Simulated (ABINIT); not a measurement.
# WO3 (Pm-3m): G0W0 with ABINIT, start to end, part 3 of 3

Wanted: ground state, empty states, screening and self-energy for WO3 (Pm-3m).

ABINIT 10.8.3; PBEsol and many-body steps on it, plane waves. Known limits of the many-body steps: not at the basis limit; screening head approximate; coarse k mesh.

So far. Step 4 (Empty states on the mesh, 4×4×4 mesh, 94 bands): On this mesh the gap is 0.353 eV. Step 5 (Screening, 4×4×4 mesh, 86 bands, screening to 98 eV): Local fields lower ε∞ by 4 %. On a Γ-centred mesh this coarse the value itself is usually too large, while a short band sum pulls it down.

**6. Self-energy, 4×4×4 mesh, 86 bands, screening to 98 eV**

The self-energy is evaluated for the states that the input lists, and the levels follow from it, in one-shot runs by the linearised quasiparticle equation.

This step: G0W0 on PBEsol with spin-orbit coupling, plane waves, norm-conserving pseudopotentials.

Input file run.abi:

```
acell 3*1.0 Angstrom
rprim 
  3.806204750000 0.000000000000 0.000000000000
  0.000000000000 3.806204750000 0.000000000000
  0.000000000000 0.000000000000 3.806204750000
ntypat 2
znucl 74 8
natom 4
typat 1 2 2 2
xred 
  0.000000000000 0.000000000000 0.000000000000
  0.000000000000 0.000000000000 0.500000000000
  0.000000000000 0.500000000000 0.000000000000
  0.500000000000 0.000000000000 0.000000000000
pp_dirpath "pseudos"
pseudos "W.upf, O.upf"
ecut 36
nspinor 2
ngkpt 4 4 4
nshiftk 1
shiftk 0 0 0
kptopt 1
chksymbreak 0
istwfk *1
occopt 1
irdwfk 1
optdriver 4
nband 86
gwcalctyp 0
ecutsigx 36
symsigma 0
nkptgw 2
kptgw 
  0.5000000000 0.5000000000 0.5000000000
  0.0000000000 0.0000000000 0.0000000000
bdgw 
  29 36
  29 36
ecuteps 3.6
irdscr 1
ppmodel 1
indata_prefix "in"
outdata_prefix "out"
tmpdata_prefix "tmp"
```

On the command line:

```console
$ OMP_NUM_THREADS=1 mpirun -n 8 abinit run.abi > log
```

Numbers of over 12 decimals in the logs are rounded to 6 here.

Output:

```text
.Version 10.8.3 of ABINIT. v10.8.2 released Aug 2026.

 Symmetries : space group Pm -3 m (#221); Bravais cP (primitive cubic)
[... echo of the input left out ...]
== DATASET  1 ==================================================================
-   mpi_nproc: 8, omp_nthreads: 1 (-1 if OMP is not activated)

--- !DatasetInfo
iteration_state: {dtset: 1, }
dimensions: {natom: 4, nkpt: 10, mband: 86, nsppol: 1, nspinor: 2, nspden: 1, mpw: 3887, }
cutoff_energies: {ecut:  36.0, pawecutdg:  -1.0, }
electrons: {nelect:   3.20000000E+01, charge:   0.00000000E+00, occopt:   1.00000000E+00, tsmear:   1.00000000E-02, }

 SIGMA: Calculation of the GW corrections

 Based on a program developped by R.W. Godby, V. Olevano, G. Onida, and L. Reining.
 Incorporated in ABINIT by V. Olevano, G.-M. Rignanese, and M. Torrent.
.Using double precision arithmetic ; gwpc =  8

[... cell and pseudopotentials left out ...]
--------------------------------------------------------------------------------

 ==== K-mesh for the wavefunctions ====
 Number of points in the irreducible wedge :    10
[... list of points left out ...]
 Together with 48 symmetry operations and time-reversal symmetry
 yields    64 points in the full Brillouin Zone.

 ==== Q-mesh for screening function ====
 Number of points in the irreducible wedge :    10
[... list of points left out ...]
 Together with 48 symmetry operations and time-reversal symmetry
 yields    64 points in the full Brillouin Zone.

 vcoul_init : cutoff-mode = AUXILIARY_FUNCTION
 q-points for optical limit:   1
     1)      0.000010    0.000020    0.000030
 setmesh: FFT mesh size selected  =    40x   40x   40
          total number of points  =        64000

 Number of electrons calculated from density =   32.0000; Expected =   32.0000
 average of density, n =  0.085996
 r_s =    1.4054
 omega_plasma =   28.2875 [eV]

 === KS Band Gaps ===
  >>>> For spin  1
   Minimum direct gap =   1.3490 [eV], located at k-point      :   0.0000  0.0000  0.0000
   Fundamental gap    =   0.3531 [eV], Top of valence bands at :   0.5000  0.5000  0.5000
                                       Bottom of conduction at :   0.0000  0.0000  0.0000
 SIGMA fundamental parameters:
 PLASMON POLE MODEL  1
 number of plane-waves for SigmaX                 3887
 number of plane-waves for SigmaC and W            123
 number of plane-waves for wavefunctions          3887
 number of bands                                    86
 number of independent spin polarizations            1
 number of spinorial components                      2
 number of k-points in IBZ                          10
 number of q-points in IBZ                          10
 number of symmetry operations                      48
 number of k-points in BZ                           64
 number of q-points in BZ                           64
 number of frequencies for dSigma/dE                 9
 frequency step for dSigma/dE [eV]                0.25
 number of omega for Sigma on real axis              0
 max omega for Sigma on real axis  [eV]           0.00
 zcut for avoiding poles [eV]                     0.10

 EPSILON^-1 parameters (SCR file):
 dimension of the eps^-1 matrix on file            123
 dimension of the eps^-1 matrix used               123
 number of plane-waves for wavefunctions          3887
 number of bands                                    86
 number of q-points in IBZ                          10
 number of frequencies                               2
 number of real frequencies                          1
 number of imag frequencies                          1

 matrix elements of self-energy operator (all in [eV])

 Perturbative Calculation

--- !SelfEnergy_ee
iteration_state: {dtset: 1, }
kpoint     : [   0.500,    0.500,    0.500, ]
spin       : 1
KS_gap     :    5.301
QP_gap     :    6.663
Delta_QP_KS:    1.361
data: !SigmaeeData |
     Band     E0 <VxcDFT>   SigX SigC(E0)      Z dSigC/dE  Sig(E)    E-E0       E
       29   3.747 -20.329 -25.342   5.637   0.746  -0.340 -19.863   0.466   4.213
       30   3.747 -20.329 -25.341   5.636   0.746  -0.340 -19.864   0.466   4.213
       31   3.747 -20.329 -25.343   5.638   0.746  -0.340 -19.863   0.466   4.213
       32   3.747 -20.329 -25.348   5.644   0.746  -0.340 -19.863   0.466   4.214
       33   9.049 -19.352 -12.511  -4.429   0.757  -0.320 -17.524   1.828  10.876
       34   9.049 -19.352 -12.511  -4.431   0.758  -0.320 -17.526   1.826  10.875
       35   9.049 -19.352 -12.509  -4.430   0.757  -0.320 -17.525   1.827  10.876
       36   9.049 -19.352 -12.518  -4.438   0.758  -0.320 -17.536   1.816  10.865

--- !SelfEnergy_ee
iteration_state: {dtset: 1, }
kpoint     : [   0.000,    0.000,    0.000, ]
spin       : 1
KS_gap     :    1.349
QP_gap     :    2.443
Delta_QP_KS:    1.094
data: !SigmaeeData |
     Band     E0 <VxcDFT>   SigX SigC(E0)      Z dSigC/dE  Sig(E)    E-E0       E
       29   2.752 -20.480 -25.328   5.380   0.759  -0.318 -20.076   0.403   3.155
       30   2.752 -20.480 -25.345   5.393   0.758  -0.318 -20.079   0.401   3.152
       31   2.752 -20.480 -25.330   5.381   0.759  -0.318 -20.077   0.402   3.154
       32   2.752 -20.480 -25.327   5.378   0.759  -0.318 -20.077   0.403   3.154
       33   4.101 -16.558 -11.586  -3.119   0.808  -0.238 -15.061   1.497   5.597
       34   4.101 -16.557 -11.582  -3.122   0.808  -0.238 -15.060   1.497   5.598
       35   4.101 -16.558 -11.570  -3.128   0.808  -0.238 -15.055   1.502   5.603
       36   4.101 -16.558 -11.578  -3.123   0.808  -0.238 -15.058   1.500   5.600

== END DATASET(S) ==============================================================
================================================================================

 -outvars: echo values of variables after computation  --------
           etotal      0.0000000000E+00
            nband          86
             nkpt          10
          spgroup         221
 [... the other variables as echoed above ...]

 Calculation completed.
```

Run time: 34 s. Hardware: 8 MPI ranks of Arm Neoverse V1, shared host; peak memory 2 GiB.

Numbers from this step:

```yaml
g0w0_gap_on_the_points_computed: 1.383 eV
starting_gap_on_the_mesh: 0.3532 eV
k_of_the_valence_top: 0.5, 0.5, 0.5
k_of_the_conduction_bottom: 0, 0, 0
z_at_the_valence_top: 0.746
z_at_the_conduction_bottom: 0.808
least_direct_g0w0_gap_on_the_computed_points: 2.442 eV
```

The gap on the mesh goes from 0.35 eV to 1.38 eV, a correction of +1.03 eV.

Limits: finite bands, cutoff and mesh; screening head approximate; coarse k mesh. v1 is the top filled band, c1 the lowest empty one. Levels before and after the correction, in eV, zero at the valence-band top of each column:

```tsv
	conduction bottom	valence top
Kohn-Sham	0.35	0.00
G0W0	1.38	0.00
```

```tsv
	level	energy (eV)
Kohn-Sham	(0.5 0.5 0.5) v3-v1	0.000
Kohn-Sham	(0.5 0.5 0.5) c1-c3	5.301
Kohn-Sham	Γ v3-v1	-0.996
Kohn-Sham	Γ c1-c2	0.353
Kohn-Sham	Γ c3	0.353
G0W0	(0.5 0.5 0.5) v3-v1	-0.001
G0W0	(0.5 0.5 0.5) c1-c3	6.662
G0W0	Γ v3-v1	-1.062
G0W0	Γ c1-c2	1.383
G0W0	Γ c3	1.389
```

**7. Where the time went**

Times are wall times on 8 MPI ranks of Arm Neoverse V1, shared host, good to a factor of about two.

```tsv
step	time	share	memory (GiB)
ground state	56 s	20 %	0.63
bands along the symmetry lines	64 s	23 %	0.66
empty states on the mesh	93 s	33 %	0.64
screening	36 s	13 %	2.4
self-energy	34 s	12 %	2.0
```

**8. Summary of results**

| Quantity | Value |
| --- | --- |
| PBEsol gap | 0.35 eV, indirect |
| G0W0 gap on the mesh | 1.38 eV |
| GW settings | 4×4×4 mesh, 86 bands, screening to 98 eV, Godby-Needs plasmon pole |
| known limits | not at the basis limit; screening head approximate; coarse k mesh |

What this shows: G0W0 moves the gap on the mesh from 0.35 eV to 1.38 eV (+1.03 eV), with Z of 0.75 and 0.81 at the edges. Local fields lower the RPA ε∞ on this mesh from 18.22 to 17.53; a Γ-centred mesh this coarse tends to raise both, most where the direct gap is narrow, while a short band sum lowers them. Only 2 of the mesh's irreducible points were corrected, so a valley elsewhere could overtake. Bands and cutoff are finite, so the gap is not at the basis limit. The miss can reach some tenths of an eV and take either sign; the mesh is an error of its own. In the G0W0 run levels were corrected at 2 k points alone, so a gap called «on the mesh» is the least over those, and an edge elsewhere would be missed. The 4×4×4 mesh is coarse for this cell, which bears on the long-range parts of exchange and screening. The long-wavelength limit of the screening leaves out the non-local commutator, which shifts ε∞.

[Paths, hosts, dates, memory and timing lines, banners, echoed tables and standing remarks are left out of the program output.]

[Logs are printed without paths, hosts, clocks, repeated set-up lines and the standing remarks that a program may print on its own settings, such as how far it seeks lower states.]

[Runs of the session that timed out or met a known fault of the program may be left out.]

[Hosts, paths, dates, database ids (printed as entryN), source tags and the programs' standing remarks are cut or masked in the printed files.]

[G0W0 gaps are taken among the corrected bands and points alone; a level outside them can change the order at an edge.]

[Where the unnamed code stands beside ABINIT at settings called matched, ABINIT's density can come from a denser mesh and the files from another edition; pairs whose starting gaps differed by over 0.03 eV were left out, so agreement reads better than it is.]
